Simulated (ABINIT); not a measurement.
# AlAs (F-43m): G0W0 with ABINIT, start to end, part 2 of 3

Wanted: ground state, empty states, screening and self-energy for AlAs (F-43m).

ABINIT 10.8.3; PBE and many-body steps on it, plane waves. Known limits of the many-body steps: not at the basis limit; screening head approximate; coarse k mesh.

So far. Step 2 (Ground state): The gap is indirect, with the least direct gap 0.61 eV higher.

## (3) Bands along the symmetry lines

Level of this step: DFT, PBE with spin-orbit coupling, plane waves, norm-conserving pseudopotentials (ABINIT).

The cheap functional maps the bands first; the places of the edges decide which points the dearer methods must see.

Input file run.abi:

```
acell 3*1.0 Angstrom
rprim 
  0.000000000000 2.830400000000 2.830400000000
  2.830400000000 0.000000000000 2.830400000000
  2.830400000000 2.830400000000 -0.000000000000
ntypat 2
znucl 13 33
natom 2
typat 1 2
xred 
  0.000000000000 0.000000000000 0.000000000000
  0.250000000000 0.250000000000 0.250000000000
pp_dirpath "pseudos"
pseudos "Al.upf, As.upf"
ecut 44
nspinor 2
iscf -2
irdden 1
kptopt 0
nkpt 26
kpt 
  0.00000000 0.00000000 0.00000000
  -0.12500000 -0.12500000 0.00000000
  -0.25000000 -0.25000000 0.00000000
  -0.37500000 -0.37500000 0.00000000
  -0.50000000 -0.50000000 0.00000000
  -0.46875000 -0.46875000 0.06250000
  -0.43750000 -0.43750000 0.12500000
  -0.40625000 -0.40625000 0.18750000
  -0.37500000 -0.37500000 0.25000000
  -0.37500000 0.00000000 0.37500000
  -0.28125000 0.00000000 0.28125000
  -0.18750000 0.00000000 0.18750000
  -0.09375000 0.00000000 0.09375000
  0.00000000 0.00000000 0.00000000
  0.00000000 0.00000000 0.12500000
  0.00000000 0.00000000 0.25000000
  0.00000000 0.00000000 0.37500000
  -0.00000000 -0.00000000 0.50000000
  -0.12500000 -0.06250000 0.43750000
  -0.25000000 -0.12500000 0.37500000
  -0.37500000 -0.18750000 0.31250000
  -0.50000000 -0.25000000 0.25000000
  -0.50000000 -0.31250000 0.18750000
  -0.50000000 -0.37500000 0.12500000
  -0.50000000 -0.43750000 0.06250000
  -0.50000000 -0.50000000 0.00000000
istwfk *1
nband 46
nbdbuf 10
tolwfr 1e-07
nstep 50
prtwf 0
prtvol 0
indata_prefix "in"
outdata_prefix "out"
tmpdata_prefix "tmp"
```

Started as:

```
OMP_NUM_THREADS=1 mpirun -n 4 abinit run.abi > log
```

Numbers of over 12 decimals in the logs are rounded to 6 here.

The program printed:

```text
.Version 10.8.3 of ABINIT. v10.8.2 released Aug 2026.

 Symmetries : space group F-4 3 m (#216); Bravais cF (face-center cubic)
[... echo of the input left out ...]
== DATASET  1 ==================================================================
-   mpi_nproc: 4, omp_nthreads: 1 (-1 if OMP is not activated)

--- !DatasetInfo
iteration_state: {dtset: 1, }
dimensions: {natom: 2, nkpt: 26, mband: 46, nsppol: 1, nspinor: 2, nspden: 1, mpw: 4314, }
cutoff_energies: {ecut:  44.0, pawecutdg:  -1.0, }
electrons: {nelect:   2.60000000E+01, charge:   0.00000000E+00, occopt:   1.00000000E+00, tsmear:   1.00000000E-02, }

 Real(R)+Recip(G) space primitive vectors, cartesian coordinates (Bohr,Bohr^-1):
 R(1)=  0.0000000  5.3486808  5.3486808  G(1)= -0.0934810  0.0934810  0.0934810
 R(2)=  5.3486808  0.0000000  5.3486808  G(2)=  0.0934810 -0.0934810  0.0934810
 R(3)=  5.3486808  5.3486808  0.0000000  G(3)=  0.0934810  0.0934810 -0.0934810
 Unit cell volume ucvol=  3.0603426E+02 bohr^3
 Angles (23,13,12)=  6.00000000E+01  6.00000000E+01  6.00000000E+01 degrees

 getcut: wavevector=  0.0000  0.0000  0.0000  ngfft=  48  48  48
         ecut(hartree)=     44.000   => boxcut(ratio)=   2.12514

--- Pseudopotential description ------------------------------------------------
- Al Generated using ONCVPSP code by D. R. Hamann
- 13.00000   3.00000  180423                  znucl, zion, pspdat
12 -101130 2 -1 1876                          pspcod,pspxc,lmax,lloc,mmax
     nproj     2     3     2     0
     spin-orbit psp
        nprojso     4     3     0
  pspatm : epsatm=    4.08388406
         --- l  ekb(1:nproj) -->
             0    0.728459    5.126852
             1    7.297014    0.832643    0.000200
             2   -2.770545   -0.637717
  spin-orbit 1    0.234230   -0.014006    0.008835   -0.000023
  spin-orbit 2    0.000885   -0.000331    0.000127
 pspatm: atomic psp has been read  and splines computed

- As Generated using ONCVPSP code by D. R. Hamann
- 33.00000  23.00000  180506                  znucl, zion, pspdat
12 -101130 2 -1 1358                          pspcod,pspxc,lmax,lloc,mmax
     nproj     2     2     2     0
     spin-orbit psp
        nprojso     4     3     0
  pspatm : epsatm=   24.77999478
         --- l  ekb(1:nproj) -->
             0   -2.349565    4.037528
[...]
spin-orbit 1    0.215873    0.096617   -0.000767   -0.000075
  spin-orbit 2    0.018130    0.013569   -0.000026
 pspatm: atomic psp has been read  and splines computed

--------------------------------------------------------------------------------

================================================================================
 prteigrs : about to open file out_EIG
 Non-SCF case, kpt    1 (  0.00000  0.00000  0.00000), residuals and eigenvalues=
  3.87E-08  6.90E-08  8.78E-09  1.51E-08  2.58E-08  4.31E-08  1.49E-08  3.17E-08
[...]
5.8429E-01  5.8429E-01  5.8429E-01  5.8429E-01
 Non-SCF case, kpt    2 ( -0.12500 -0.12500  0.00000), residuals and eigenvalues=
[...]
6.0193E-01  6.0193E-01  6.2299E-01  6.2299E-01
 Non-SCF case, kpt    3 ( -0.25000 -0.25000  0.00000), residuals and eigenvalues=
[...]
Non-SCF case, kpt   25 ( -0.50000 -0.43750  0.06250), residuals and eigenvalues=
[...]
Non-SCF case, kpt   26 ( -0.50000 -0.50000  0.00000), residuals and eigenvalues=
[...]
--- !ResultsGS
iteration_state: {dtset: 1, }
comment   : Summary of ground state results
lattice_vectors:
- [  0.0000000,   5.3486808,   5.3486808, ]
- [  5.3486808,   0.0000000,   5.3486808, ]
- [  5.3486808,   5.3486808,  -0.0000000, ]
lattice_lengths: [   7.56418,    7.56418,    7.56418, ]
lattice_angles: [ 60.000,  60.000,  60.000, ] # degrees, (23, 13, 12)
lattice_volume:   3.0603426E+02
convergence: {deltae:  0.000E+00, res2:  0.000E+00, residm:  9.990E-08, diffor:  0.000E+00, }
etotal    :  -3.07561681E+02
entropy   :   0.00000000E+00
fermie    :   1.66598242E-01
cartesian_stress_tensor: null
pressure_GPa: null
xred      :
- [  0.0000E+00,   0.0000E+00,   0.0000E+00, Al]
- [  2.5000E-01,   2.5000E-01,   2.5000E-01, As]
cartesian_forces: null
force_length_stats: {min: null, max: null, mean: null, }

 Integrated electronic density in atomic spheres:
 ------------------------------------------------
 Atom  Sphere_radius  Integrated_density
[...]
================================================================================

 ----iterations are completed or convergence reached----

 Mean square residual over all n,k,spin=   50.504E-09; max=  99.898E-09
 reduced coordinates (array xred) for    2 atoms
       0.000000000000      0.000000000000      0.000000000000
       0.250000000000      0.250000000000      0.250000000000

 cartesian coordinates (angstrom) at end:
    1      0.000000     0.000000     0.000000
    2      1.415200     1.415200     1.415200
 length scales=  1.889726125908  1.889726125908  1.889726125908 bohr
              =  1.000000000000  1.000000000000  1.000000000000 angstroms
 prteigrs : about to open file out_EIG
 Eigenvalues (hartree) for nkpt=  26  k points:
 kpt#   1, nband= 46, wtk=  1.00000, kpt=  0.0000  0.0000  0.0000 (reduced coord)
[...]
kpt#   2, nband= 46, wtk=  1.00000, kpt= -0.1250 -0.1250  0.0000 (reduced coord)
[...]
kpt#   3, nband= 46, wtk=  1.00000, kpt= -0.2500 -0.2500  0.0000 (reduced coord)
[...]
kpt#  25, nband= 46, wtk=  1.00000, kpt= -0.5000 -0.4375  0.0625 (reduced coord)
[...]
0.66644    0.66654    0.68813    0.68931    0.70382    0.70406
 kpt#  26, nband= 46, wtk=  1.00000, kpt= -0.5000 -0.5000  0.0000 (reduced coord)
[...]
0.08538    0.08538    0.21574    0.21574    0.24753    0.24753    0.53971    0.53971
   0.54469    0.54469    0.59577    0.59577    0.62815    0.62815    0.62885    0.62885
   0.64290    0.64290    0.65667    0.65667    0.67488    0.67488

== END DATASET(S) ==============================================================
================================================================================

 -outvars: echo values of variables after computation  --------
            nband          46
             nkpt          26
          spgroup         216
 [... the other variables as echoed above ...]

 Calculation completed.
```

Run time: 49 s. Hardware: 4 MPI ranks of Arm Neoverse V2, shared host; peak memory 0.44 GiB; 3.3 min of CPU time.

Numbers from this step:

- gap: 1.337 eV
- k of the valence top: 0, 0, 0
- k of the conduction bottom: -0.5, -0.5, 0
- least direct gap: 1.949 eV

The gap is 1.337 eV, as in the run before at this level.

Electronic bands along the path, in eV, zero at the top of the highest filled band:

```csv
point,band 23,band 24,band 25,band 26,band 27,band 28,band 29,band 30
Γ,0.00,0.00,0.00,0.00,1.95,1.95,4.17,4.17
halfway,-1.51,-1.51,-1.37,-1.37,2.49,2.49,3.68,3.68
X,-2.33,-2.33,-2.21,-2.21,1.34,1.34,2.20,2.20
halfway,-2.85,-2.79,-2.17,-2.17,1.69,1.70,2.91,2.95
U,-3.56,-3.47,-1.90,-1.90,2.14,2.15,4.85,4.91
jump to K,-3.56,-3.47,-1.90,-1.90,2.14,2.15,4.85,4.91
halfway,-2.14,-2.06,-0.56,-0.55,3.59,3.63,4.85,4.89
Γ,0.00,0.00,0.00,0.00,1.95,1.95,4.17,4.17
halfway,-0.67,-0.67,-0.49,-0.49,2.52,2.52,4.80,4.80
L,-1.01,-1.01,-0.84,-0.84,2.04,2.04,4.58,4.58
halfway,-2.83,-2.75,-1.66,-1.62,3.54,3.60,4.15,4.16
W,-3.35,-3.22,-2.92,-2.91,4.23,4.23,5.50,5.60
halfway,-2.85,-2.76,-2.63,-2.62,2.40,2.40,3.29,3.33
X,-2.33,-2.33,-2.21,-2.21,1.34,1.34,2.20,2.20
```

## (4) Empty states on the mesh, 4×4×4 mesh, 250 bands

The sums over transitions need many empty states on a uniform mesh; this step solves for them.

Input file run.abi:

```
acell 3*1.0 Angstrom
rprim 
  0.000000000000 2.830400000000 2.830400000000
  2.830400000000 0.000000000000 2.830400000000
  2.830400000000 2.830400000000 -0.000000000000
ntypat 2
znucl 13 33
natom 2
typat 1 2
xred 
  0.000000000000 0.000000000000 0.000000000000
  0.250000000000 0.250000000000 0.250000000000
pp_dirpath "pseudos"
pseudos "Al.upf, As.upf"
ecut 44
nspinor 2
ngkpt 4 4 4
nshiftk 1
shiftk 0 0 0
kptopt 1
chksymbreak 0
iscf -2
irdden 1
istwfk *1
nband 250
nbdbuf 22
tolwfr 1e-09
nstep 60
prtvol 0
indata_prefix "in"
outdata_prefix "out"
tmpdata_prefix "tmp"
```

The program printed:

```text
.Version 10.8.3 of ABINIT. v10.8.2 released Aug 2026.

 Symmetries : space group F-4 3 m (#216); Bravais cF (face-center cubic)
[... echo of the input left out ...]
== DATASET  1 ==================================================================
-   mpi_nproc: 4, omp_nthreads: 1 (-1 if OMP is not activated)

--- !DatasetInfo
iteration_state: {dtset: 1, }
dimensions: {natom: 2, nkpt: 8, mband: 250, nsppol: 1, nspinor: 2, nspden: 1, mpw: 4314, }
cutoff_energies: {ecut:  44.0, pawecutdg:  -1.0, }
electrons: {nelect:   2.60000000E+01, charge:   0.00000000E+00, occopt:   1.00000000E+00, tsmear:   1.00000000E-02, }

 Real(R)+Recip(G) space primitive vectors, cartesian coordinates (Bohr,Bohr^-1):
 R(1)=  0.0000000  5.3486808  5.3486808  G(1)= -0.0934810  0.0934810  0.0934810
 R(2)=  5.3486808  0.0000000  5.3486808  G(2)=  0.0934810 -0.0934810  0.0934810
 R(3)=  5.3486808  5.3486808  0.0000000  G(3)=  0.0934810  0.0934810 -0.0934810
 Unit cell volume ucvol=  3.0603426E+02 bohr^3
 Angles (23,13,12)=  6.00000000E+01  6.00000000E+01  6.00000000E+01 degrees

 getcut: wavevector=  0.0000  0.0000  0.0000  ngfft=  48  48  48
         ecut(hartree)=     44.000   => boxcut(ratio)=   2.12514

--- Pseudopotential description ------------------------------------------------
- Al Generated using ONCVPSP code by D. R. Hamann
- 13.00000   3.00000  180423                  znucl, zion, pspdat
12 -101130 2 -1 1876                          pspcod,pspxc,lmax,lloc,mmax
     nproj     2     3     2     0
     spin-orbit psp
        nprojso     4     3     0
  pspatm : epsatm=    4.08388406
         --- l  ekb(1:nproj) -->
             0    0.728459    5.126852
             1    7.297014    0.832643    0.000200
             2   -2.770545   -0.637717
  spin-orbit 1    0.234230   -0.014006    0.008835   -0.000023
  spin-orbit 2    0.000885   -0.000331    0.000127
 pspatm: atomic psp has been read  and splines computed

- As Generated using ONCVPSP code by D. R. Hamann
- 33.00000  23.00000  180506                  znucl, zion, pspdat
12 -101130 2 -1 1358                          pspcod,pspxc,lmax,lloc,mmax
     nproj     2     2     2     0
     spin-orbit psp
        nprojso     4     3     0
  pspatm : epsatm=   24.77999478
         --- l  ekb(1:nproj) -->
             0   -2.349565    4.037528
[...]
spin-orbit 1    0.215873    0.096617   -0.000767   -0.000075
  spin-orbit 2    0.018130    0.013569   -0.000026
 pspatm: atomic psp has been read  and splines computed

--------------------------------------------------------------------------------

================================================================================
 prteigrs : about to open file out_EIG
 Non-SCF case, kpt    1 (  0.00000  0.00000  0.00000), residuals and eigenvalues=
  2.35E-10  3.09E-10  1.00E-10  1.16E-10  1.05E-10  1.86E-10  1.28E-10  1.60E-10
  5.07E-10  7.68E-10  1.27E-10  2.73E-10  3.61E-11  9.52E-11  4.37E-11  6.18E-10
  4.14E-11  7.72E-11  1.39E-10  3.43E-10  2.20E-10  3.46E-10  1.93E-10  3.53E-10
[...]
2.22E-04  8.18E-04
 -6.5996E+00 -6.5996E+00 -4.6430E+00 -4.6430E+00 -4.4584E+00 -4.4584E+00
 -4.4584E+00 -4.4584E+00 -1.1168E+00 -1.1168E+00 -1.1168E+00 -1.1168E+00
 -1.0903E+00 -1.0903E+00 -1.0900E+00 -1.0900E+00 -1.0900E+00 -1.0900E+00
[...]
3.3726E+00  3.3726E+00  3.3852E+00  3.3852E+00  3.3910E+00  3.3910E+00
  3.3910E+00  3.3910E+00  3.6278E+00  3.6278E+00  3.6638E+00  3.6640E+00
  3.6652E+00  3.6653E+00  3.6653E+00  3.6656E+00
 prteigrs : prtvol=0 or 1, do not print more k-points.

--- !ResultsGS
iteration_state: {dtset: 1, }
comment   : Summary of ground state results
lattice_vectors:
- [  0.0000000,   5.3486808,   5.3486808, ]
- [  5.3486808,   0.0000000,   5.3486808, ]
- [  5.3486808,   5.3486808,  -0.0000000, ]
lattice_lengths: [   7.56418,    7.56418,    7.56418, ]
lattice_angles: [ 60.000,  60.000,  60.000, ] # degrees, (23, 13, 12)
lattice_volume:   3.0603426E+02
convergence: {deltae:  0.000E+00, res2:  0.000E+00, residm:  9.939E-10, diffor:  0.000E+00, }
etotal    :  -3.07561681E+02
entropy   :   0.00000000E+00
fermie    :   1.66598242E-01
cartesian_stress_tensor: null
pressure_GPa: null
xred      :
- [  0.0000E+00,   0.0000E+00,   0.0000E+00, Al]
- [  2.5000E-01,   2.5000E-01,   2.5000E-01, As]
cartesian_forces: null
force_length_stats: {min: null, max: null, mean: null, }

 Integrated electronic density in atomic spheres:
 ------------------------------------------------
 Atom  Sphere_radius  Integrated_density
[...]
================================================================================

 ----iterations are completed or convergence reached----

 Mean square residual over all n,k,spin=   47.035E-11; max=  99.391E-11
 reduced coordinates (array xred) for    2 atoms
       0.000000000000      0.000000000000      0.000000000000
       0.250000000000      0.250000000000      0.250000000000

 cartesian coordinates (angstrom) at end:
    1      0.000000     0.000000     0.000000
    2      1.415200     1.415200     1.415200
 length scales=  1.889726125908  1.889726125908  1.889726125908 bohr
              =  1.000000000000  1.000000000000  1.000000000000 angstroms
 prteigrs : about to open file out_EIG
 Eigenvalues (hartree) for nkpt=   8  k points:
 kpt#   1, nband=250, wtk=  0.01563, kpt=  0.0000  0.0000  0.0000 (reduced coord)
[...]
3.37256    3.37256    3.37256    3.37256    3.38522    3.38522    3.39099    3.39099
   3.39099    3.39099    3.62779    3.62782    3.66384    3.66401    3.66524    3.66529
   3.66533    3.66565
 prteigrs : prtvol=0 or 1, do not print more k-points.

== END DATASET(S) ==============================================================
================================================================================

 -outvars: echo values of variables after computation  --------
            nband         250
             nkpt           8
          spgroup         216
 [... the other variables as echoed above ...]

 Calculation completed.
```

Wall time 3.3 min (4 MPI ranks); peak memory 0.57 GiB.

Numbers from this step:

| Quantity | Value |
| --- | --- |
| gap | 1.337 eV |
| k of the valence top | 0, 0, 0 |
| k of the conduction bottom | 0.5, 0.5, 0 |
| least direct gap | 1.949 eV |
| k points computed | 8 |
| lowest point of the top converged band, above the valence top | 87.1396 eV |

On this mesh the gap is 1.337 eV.

## (5) Screening, 4×4×4 mesh, 228 bands, screening to 182.3 eV

The RPA dielectric matrix is built and inverted for each q.

This step: RPA screening on PBE with spin-orbit coupling, plane waves, norm-conserving pseudopotentials.

run.abi: that of step 4 with these lines changed.

```diff
@@ -21,10 +21,11 @@
 chksymbreak 0
-iscf -2
-irdden 1
 istwfk *1
-nband 250
-nbdbuf 22
-tolwfr 1e-09
-nstep 60
-prtvol 0
+occopt 1
+irdwfk 1
+optdriver 3
+nband 228
+ecuteps 6.7
+inclvkb 0
+awtr 1
+symchi 1
 indata_prefix "in"
```

The program printed:

```text
.Version 10.8.3 of ABINIT. v10.8.2 released Aug 2026.

 Symmetries : space group F-4 3 m (#216); Bravais cF (face-center cubic)
[... echo of the input left out ...]
== DATASET  1 ==================================================================
-   mpi_nproc: 4, omp_nthreads: 1 (-1 if OMP is not activated)

--- !DatasetInfo
iteration_state: {dtset: 1, }
dimensions: {natom: 2, nkpt: 8, mband: 228, nsppol: 1, nspinor: 2, nspden: 1, mpw: 4314, }
cutoff_energies: {ecut:  44.0, pawecutdg:  -1.0, }
electrons: {nelect:   2.60000000E+01, charge:   0.00000000E+00, occopt:   1.00000000E+00, tsmear:   1.00000000E-02, }

 SCREENING: Calculation of the susceptibility and dielectric matrices

 Based on a program developped by R.W. Godby, V. Olevano, G. Onida, and L. Reining.
 Incorporated in ABINIT by V. Olevano, G.-M. Rignanese, and M. Torrent.
.Using double precision arithmetic ; gwpc =  8

[... cell and pseudopotentials left out ...]
--------------------------------------------------------------------------------

 ==== K-mesh for the wavefunctions ====
 Number of points in the irreducible wedge :     8
[... list of points left out ...]
 Together with 24 symmetry operations and time-reversal symmetry
 yields    64 points in the full Brillouin Zone.

 ==== Q-mesh for the screening function ====
 Number of points in the irreducible wedge :     8
[... list of points left out ...]
 Together with 24 symmetry operations and time-reversal symmetry
 yields    64 points in the full Brillouin Zone.

 setmesh: FFT mesh size selected  =    32x   32x   32
          total number of points  =        32768

 vcoul_init : cutoff-mode = AUXILIARY_FUNCTION
 q-points for optical limit:   1
     1)      0.000010    0.000020    0.000030

- screening: taking advantage of time-reversal symmetry
- Maximum band index for partially occupied states nbvw = 26
- Remaining bands to be divided among processors   nbcw = 202
- Number of bands treated by each node ~50

 Number of electrons calculated from density =   26.0000; Expected =   26.0000
 average of density, n =  0.084958
 r_s =    1.4111
 omega_plasma =   28.1162 [eV]

 calculating chi0 at frequencies [eV] :
  1    0.000000E+00    0.000000E+00
  2    0.000000E+00    2.811624E+01

--------------------------------------------------------------------------------
  q-point number  1        q = ( 0.000000, 0.000000, 0.000000) [r.l.u.]
--------------------------------------------------------------------------------
[... chi0 elements left out ...]
 For q-point:  0.000010 0.000020 0.000030
  dielectric constant =  16.6276
  dielectric constant without local fields =  18.6944

  Average fulfillment of the sum rule on Im[epsilon] for q-point    1 :     43.22  [%]
[... wings left out ...]
  q-point number  2        q = ( 0.250000, 0.000000, 0.000000) [r.l.u.]
--------------------------------------------------------------------------------
[... chi0 elements left out ...]
  Average fulfillment of the sum rule on Im[epsilon] for q-point    2 :     48.39  [%]

 [... 6 further q-points ...]
```

Run time: 4.5 min. Hardware: 4 MPI ranks; peak memory 3.1 GiB; 18 min of CPU time.

This step gave:

* ε∞ with local fields, on this mesh, along the program's q direction: 16.63
* the same without local fields: 18.69
* plasma frequency: 28.12 eV
* plane waves in the screening matrix: 259

Local fields lower ε∞ by 11 %. On a Γ-centred mesh this coarse the value itself is usually too large, while a short band sum pulls it down.

(Part 2 of 3 ends here.)

[Paths, hosts, dates, memory and timing lines, banners, echoed tables and standing remarks are left out of the program output.]

[Logs are printed without paths, hosts, clocks, repeated set-up lines and the standing remarks that a program may print on its own settings, such as how far it seeks lower states.]

[Runs of the session that timed out or met a known fault of the program may be left out.]

[Hosts, paths, dates, database ids (printed as entryN), source tags and the programs' standing remarks are cut or masked in the printed files.]

[G0W0 gaps are taken among the corrected bands and points alone; a level outside them can change the order at an edge.]

[Where the unnamed code stands beside ABINIT at settings called matched, ABINIT's density can come from a denser mesh and the files from another edition; pairs whose starting gaps differed by over 0.03 eV were left out, so agreement reads better than it is.]
